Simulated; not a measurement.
# N_i (void) in Al2O3 (R-3c), charge +1, part 2 of 2

One charge state (+1) of a interstitial in Al2O3 (R-3c), run in a cell of 80 host atoms with 1 N put in.

Plane-wave PAW DFT, PBEsol; relaxation and single points of a defect supercell at fixed charge in a uniform background.

So far. Step 2 (Relaxation, PBEsol): Among the atoms that came to bonding distance: O10–N81 1.33 Å (from 1.93).

## Step 3: Single point

Level of this step: plane-wave PAW DFT, PBEsol; single point of a charged defect supercell on the structure relaxed with PBEsol; PAW set soft_1.

The relaxed structure is kept and the sampling changed to a 2×2×2 shifted mesh. This run also reports how far each state near the gap is spread.

The sampling is now a 2×2×2 shifted mesh.

qp1.point/input.yaml reads:

```yaml
crystal:
  checkpoint: "../qp1.relax.run"
  host: checkpoint
total_charge: 1
basis:
  ecutwfc: 420
  xc_grid: 2
hamiltonian:
  xc: pbesol
  pseudopotentials: { kind: paw, paw: { folder: soft_1 }, xc_functional: pbe }
kpoints:
  mp_grid: { grid: [2, 2, 2], shift: [0.5, 0.5, 0.5] }
scf:
  occupations: { method: fermi_dirac, width: 0.01 }
  max_iter: 60
output:
  forces: true
  eigenvalues: true
  charged_corrections:
    epsilon: [3.29, 3.29, 3.26]
    static_epsilon: [9.66, 9.66, 11.75]
    defect_position: [0.494839, 0.495925, 0.009237]
  eigenstates: { localisation: true }
  populations: true
  band_densities: [{ bands: [v1, v1] }, { bands: [c1, c1] }]
  write_density: true
  write_potential: true
  volumetric_format: npy
  elf: true
checkpoint:
  read: "../qp1.relax.run"
  write: "../qp1.point.run"
  compress: false
  write_wavefunctions: false
  write_every: 100000
```

On the command line:

```bash
> dft run input.yaml --threads 4 --pin off --max-ram 7536MiB --backend cpu --events-out ev --progress --plain --runs-dir out
```

Numbers of over 12 decimals in the logs are rounded to 6 here.

What it wrote:

```text
[...]
crystal.checkpoint: the structure is that of <dir>, a `relax` run, at its step 17: its result, under pbesol at a charge of 1 e; 81 atoms read, 0 with a starting moment; crystal.structure_sha256 for this input is
[...]
Crystal: 81 atoms, lattice volume = 684.717 Å³
Basis set: ecut = 420 eV, 13355 PW (Γ), exchange–correlation on 144×144×144 points (8 copies of the dense FFT grid, shifted against one another)
Bands: 275, of which v1, the nominal top of the filled ones, is band 194 counted from 1 (193 counted from 0)
Symmetry: 1 space group operations
[...]
k-points: 4 of 8 (time reversal used)
[...]
iter 1 solved again at ethr=5.50e-7 eV; its pass at ethr=3.10e-3 eV (dr2=2.13e-3 eV) is discarded
[...]
SCF iter   6: F=-44211.666814 eV  HF=-44211.666814 eV  |F-HF|=2.28e-9  |Δ(HF+E_count)|=   2.48e-8  Δρ=1.10e-6  dr2=8.72e-9  ethr=2.58e-11  ⟨swp⟩=12.5  Hψ=7224  notcnv=0
SCF 1 converged in 6 iterations: F = -44211.666814 eV  dr2 = 8.72e-9
[...]
SCF converged after 6 iterations
Free energy (F): -44211.666814 eV
[...]
Internal energy: -44211.666814 eV  (E = F + TS)
E sigma→0 (E₀):  -44211.666814 eV
Fermi energy:    9.512169 eV
[...]
--- Forces (eV/Å), atoms counted from 1 ---
  atom   1  Al     0.00232421     0.00626122     0.00361219
  atom   2  Al     0.00125353     0.00164222    -0.00571896
  [... 7 atoms left out ...]
  atom  10  O      0.05655255     0.01069104    -0.00335626
  [... 1 atom left out ...]
  atom  12  Al    -0.01252708     0.03394118     0.00104978
  [... 15 atoms left out ...]
  atom  28  O      0.01538776     0.00138494    -0.00011143
  [... 7 atoms left out ...]
  atom  36  O      0.05070642    -0.00201765    -0.03889773
  [... 7 atoms left out ...]
  atom  44  Al    -0.00166633    -0.00544198    -0.00094059
  [... 2 atoms left out ...]
  atom  47  O     -0.00673398    -0.00546465     0.01165065
  [... 11 atoms left out ...]
  atom  59  O     -0.04413588    -0.01941725    -0.00830274
  [... 3 atoms left out ...]
  atom  63  Al     0.00021283    -0.00331329     0.00843057
  [... 11 atoms left out ...]
  atom  75  O      0.01447738    -0.00364573     0.00577346
  [... 5 atoms left out ...]
  atom  81  N     -0.03348758    -0.06136632     0.02459311
  max |Σ_I F_I| component: 2.26e-5 eV/Å
[...]
F Makov-Payne    = n/a  (the rows are of the electrons' constant alone; dft place-levels tells what screens the charge)
[...]
--- Band table (eV) ---
[...]
[... further k-points left out ...]
--- Löwdin populations: 81 sites ---
  site symbol       q [e]
     0     Al      1.7379
     1     Al      1.7305
  [... 7 atoms left out ...]
     9      O      6.2908
  [... 1 atom left out ...]
    11     Al      1.7688
  [... 15 atoms left out ...]
    27      O      6.7270
  [... 7 atoms left out ...]
    35      O      6.7586
  [... 7 atoms left out ...]
    43     Al      1.7349
  [... 2 atoms left out ...]
    46      O      6.7619
  [... 11 atoms left out ...]
    58      O      6.6616
  [... 3 atoms left out ...]
    62     Al      1.7425
  [... 11 atoms left out ...]
    74      O      6.7649
  [... 5 atoms left out ...]
    80      N      5.1116
  spilling = 0.007827 (of n_electrons = 388.000000)
--- Band densities, each state counted as filled ---
  window                                       electrons  max residual (eV)  cut levels
  bands: [v1, v1]                               2.000000             2.2e-9           0
  bands: [c1, c1]                               2.000000             1.2e-4           0
```

The job ended after 65 s (4 threads of Arm Neoverse V1, shared host; peak memory 3.6 GiB).

Under PBEsol at a 2×2×2 shifted mesh the largest force component on this structure is 0.06 eV/Å.

States next to the filling edge at the first k-point, on the run's own zero (eigenstates.tsv). The participation number counts the atoms that a state is spread over, of 81; bands count from 0.

| spin | band | energy (eV) | occupation | participation | largest share on | share |
| --- | --- | --- | --- | --- | --- | --- |
| both | 188 | 7.403 | 2.00 | 34.4 | O60 | 0.07 |
| both | 189 | 7.428 | 2.00 | 35.3 | O40 | 0.05 |
| both | 190 | 7.481 | 2.00 | 28.1 | O36 | 0.11 |
| both | 191 | 7.579 | 2.00 | 45.6 | O5 | 0.03 |
| both | 192 | 7.585 | 2.00 | 45.5 | O36 | 0.04 |
| both | 193 | 9.193 | 2.00 | 3.8 | N81 | 0.47 |
| both | 194 | 9.829 | 0.00 | 3.1 | N81 | 0.52 |
| both | 195 | 14.035 | 0.00 | 79.3 | O39 | 0.02 |
| both | 196 | 15.475 | 0.00 | 77.1 | O39 | 0.02 |
| both | 197 | 16.123 | 0.00 | 17.2 | N81 | 0.16 |
| both | 198 | 16.505 | 0.00 | 65.5 | Al24 | 0.03 |

Under PBEsol at the first k-point of a 2×2×2 shifted mesh, the highest filled state is spread over 4 of 81 atoms, and the lowest empty one, 0.64 eV above it, is spread over 3 of 81 atoms.

Valence electrons by atom (Löwdin), nearest atoms first, with the excess over far atoms of the same element, which can also hold differences between inequivalent host sites (the log counts sites from 0):

| atom | distance from the centre (Å) | electrons | excess |
| --- | --- | --- | --- |
| N81 | 0.82 | 5.112 | - |
| Al63 | 1.87 | 1.742 | 0.007 |
| O28 | 2.01 | 6.727 | -0.043 |
| O75 | 2.01 | 6.765 | -0.005 |
| O59 | 2.05 | 6.662 | -0.108 |
| O10 | 2.08 | 6.291 | -0.479 |
| O47 | 2.12 | 6.762 | -0.008 |
| Al12 | 2.18 | 1.769 | 0.033 |

Smooth density of the highest filled band in the ac plane at fractional y = 0.496, through the centre, with atoms of O and N within 0.45 Å of it.

Values in units of 1e-1 Å⁻³, 13 rows by 16 columns, each cell a mean:
```
0.0 0.0 0.0 0.0 0.0 0.6 3.0 1.2 0.2 0.0 0.0 0.0 0.0 0.0 0.0 0.0
0.0 0.0 0.0 0.1 0.0 0.0 0.2 0.2 0.0 0.0 0.0 0.1 0.0 0.0 0.0 0.0
0.0 0.0 0.0 0.0 0.0 0.0 0.0 0.0 0.0 0.0 0.0 0.0 0.0 0.0 0.0 0.0
0.0 0.0 0.0 0.0 0.0 0.0 0.0 0.0 0.0 0.0 0.0 0.0 0.0 0.0 0.0 0.0
0.0 0.0 0.0 0.0 0.0 0.0 0.0 0.0 0.0 0.0 0.0 0.0 0.0 0.0 0.0 0.0
0.0 0.0 0.0 0.0 0.0 0.0 0.0 0.0 0.0 0.0 0.0 0.0 0.0 0.0 0.0 0.0
0.0 0.0 0.0 0.0 0.0 0.0 0.0 0.0 0.0 0.0 0.0 0.0 0.0 0.0 0.0 0.0
0.0 0.0 0.0 0.2 0.1 0.0 0.0 0.0 0.0 0.0 0.0 0.0 0.0 0.0 0.0 0.0
0.0 0.0 0.0 0.2 0.3 0.0 0.0 0.0 0.0 0.0 0.0 0.0 0.0 0.0 0.0 0.0
0.0 0.0 0.1 0.3 0.1 0.0 0.0 0.0 0.0 0.0 0.0 0.0 0.0 0.0 0.0 0.0
0.0 0.0 0.2 0.7 1.4 0.1 0.1 0.0 0.0 0.0 0.0 0.0 0.0 0.0 0.0 0.0
0.0 0.0 0.2 1.0 0.7 0.6 4.6 1.3 0.1 0.0 0.0 0.0 0.0 0.0 0.0 0.0
0.0 0.0 0.0 0.1 0.1 1.7 7.3 4.4 0.6 0.0 0.0 0.0 0.0 0.0 0.0 0.0
```
Columns run along a (10.3 Å), rows up along c (10.3 Å). Atoms in or near the plane, at fractional coordinates: O at (0.27, 0.16), O at (0.28, 0.63), O at (0.23, 0.38), O at (0.23, 0.87), O at (0.78, 0.12), O at (0.78, 0.62), O at (0.73, 0.37), O at (0.72, 0.87), N at (0.41, 0.04).

Smooth density of the lowest empty band in the ac plane at fractional y = 0.496, through the centre, with atoms of O and N within 0.45 Å of it.

Ten steps, logarithmic in the rise over the least value, from '0' (0.0 Å⁻³) to '9' (1.1 Å⁻³), each cell a mean:
```
00000000001344100000000000000
00000000000000000000000000000
00000000000000000000000000000
00000000000000000000000000000
00000000000000000000000000000
00000000000000000000000000000
00000000000000000000000000000
00000000000000000000000000000
00000000000000000000000000000
00000000000000000000000000000
00000000000000000000000000000
00000000000000000000000000000
00000000000000000000000000000
00000000000000000000000000000
00000000000000000000000000000
00000000000000000000000000000
00000000000000000000000000000
00000110000000000000000000000
00001343100000000000000000000
00001477400000000000000000000
00000267501100000000000000000
00000023226630000000000000000
00000000037983000000000000000
00000000015895100000000000000
```
Columns run along a (10.3 Å), rows up along c (10.3 Å). Atoms in or near the plane, at fractional coordinates: O at (0.27, 0.16), O at (0.28, 0.63), O at (0.23, 0.38), O at (0.23, 0.87), O at (0.78, 0.12), O at (0.78, 0.62), O at (0.73, 0.37), O at (0.72, 0.87), N at (0.41, 0.04).

Valence density in the ac plane at fractional y = 0.496, through the centre, with atoms of O and N within 0.45 Å of it. It is the smooth field of the valence electrons, not physical close to the nuclei.

Ten even steps from '_' (0.0 e/Å³) to '@' (5.8 e/Å³), each cell a mean:
```
__________....________..--::..________......______________
________..--++--..________..__________::++++::____________
__________--%%@@==..__________________..**@@**::__________
____________--**++::____________________::++++::__________
______________......______________________......__________
__________________________________________________________
____________..____________________________________________
__________..--==::______________________::----..__________
__________..==@@%%--____________________::##@@++..________
____________::**@@**..__________________..==@@@@--________
______________..----..____________________..::==::..______
__________________..____________________________..________
________..::..________________________....________________
________..==**==..____________________..====::____________
__________::%%@@==..__________________..++@@**::__________
____________::++==..____________________::++**--..________
______________......______________________..::..__________
__________________________________________________________
__________..::..__________________________________________
__________::++++::______________________::----..__________
__________..==##**::..__________________::##@@++..________
____________..--==------::______________..==@@%%--________
________________....--==++::______________..::==::________
____________________::==++==..__________________..________
```
Columns run along a (10.3 Å), rows up along c (10.3 Å). Atoms in or near the plane, at fractional coordinates: O at (0.27, 0.16), O at (0.28, 0.63), O at (0.23, 0.38), O at (0.23, 0.87), O at (0.78, 0.12), O at (0.78, 0.62), O at (0.73, 0.37), O at (0.72, 0.87), N at (0.41, 0.04).

From the caveats of place-levels on the PBEsol run of this state at a 2×2×2 shifted mesh, each cut to its opening words:

- charge +1: its displacements don't fall off away from the defect: farther atoms stand 0.026 Å off the host's places

## Step 4: Results

- charge: +1
- total moment: none, the run has no spin polarisation
- energy over the lowest state of this charge, uncorrected: 0.39 eV
- energy gained in the first finished relaxation of this state as set up: 4.22 eV, from the start as set up
- largest displacement from the places given at the start: 0.83 Å
- neighbours of N81: O 1.33, Al 1.80, O 2.11, O 2.29, O 2.34, O 2.37 Å
- correction by place-levels, image charge and alignment (PBEsol): 0.35 eV
- highest filled state at the first k-point: spread over 4 of 81 atoms
- lowest empty state at the first k-point: 0.64 eV above it, spread over 3 of 81 atoms

What this shows: At charge +1 the cell relaxes by 4.22 eV from its start (a figure that depends in part on that start) in its first finished relaxation; after the last one (PBEsol) atoms stand up to 0.83 Å from the places given at the start; at the first k-point the highest filled state is spread over 4 of 81 atoms and the lowest empty one lies 0.64 eV above it. place-levels (PBEsol) holds charge +1 at 2 μB (lowest) and 0 μB (0.39 eV over the lowest), and puts (+1/0) at 1.72 eV above the valence top, with a gap of 6.04 eV. Another run of this charge, with another spin or start, lies 0.39 eV lower under PBEsol at a 2×2×2 shifted mesh, so this is not the ground state. The energy fell by 4.223 eV from the randomly displaced start; against the sites as typed, N81 ends farthest off, by 0.83 Å, once the mean shift is taken out. N81 ends 0.82 Å from where it was put, so the defect's name tells the start alone. Keep in mind: PBEsol makes the gap too small and tends to spread out bound carriers.

[Logs are printed without paths, hosts, clocks, repeated set-up lines and the standing remarks that a program may print on its own settings, such as how far it seeks lower states.]

[Hosts, paths, dates, database ids (printed as entryN), source tags and the programs' standing remarks are cut or masked in the printed files.]

[A defect's name tells the site on which it was built; relaxed atoms can leave that site.]

[For some hosts the program warned that the k-mesh of the response run may be too coarse for force constants and the static dielectric constant; such warnings are not shown here.]
